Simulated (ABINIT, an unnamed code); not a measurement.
Planning a run of ABINIT 10.8.3.22 (patched build) on TlBr (Pm-3m). The input:

```
acell 3*1.0 Angstrom
rprim 
  3.980000000000 0.000000000000 0.000000000000
  0.000000000000 3.980000000000 0.000000000000
  0.000000000000 0.000000000000 3.980000000000
ntypat 2
znucl 81 35
natom 2
typat 1 2
xred 
  0.000000000000 0.000000000000 0.000000000000
  0.500000000000 0.500000000000 0.500000000000
pp_dirpath "pseudos"
pseudos "Tl.upf, Br.upf"
ecut 27
ngkpt 2 2 2
nshiftk 1
shiftk 0 0 0
kptopt 1
chksymbreak 0
iscf -2
irdden 1
istwfk *1
nband 122
nbdbuf 10
tolwfr 1e-09
nstep 60
prtvol 0
indata_prefix "in"
outdata_prefix "out"
tmpdata_prefix "tmp"
```

```sh
abinit run.abi > log
```

Question: Estimate wall time and host memory on 1 MPI rank of Arm Neoverse V2, shared host.

It took 39 s; on shared hardware allow 20 s to 78 s. Peak host memory was 0.08 GiB.

[Paths, hosts, dates, memory and timing lines, banners, echoed tables and standing remarks are left out of the program output.]

[Logs are printed without paths, hosts, clocks, repeated set-up lines and the standing remarks that a program may print on its own settings, such as how far it seeks lower states.]

[Runs of the session that timed out or met a known fault of the program may be left out.]

[Hosts, paths, dates, database ids (printed as entryN), source tags and the programs' standing remarks are cut or masked in the printed files.]

[G0W0 gaps are taken among the corrected bands and points alone; a level outside them can change the order at an edge.]

[Where the unnamed code stands beside ABINIT at settings called matched, ABINIT's density can come from a denser mesh and the files from another edition; pairs whose starting gaps differed by over 0.03 eV were left out, so agreement reads better than it is.]
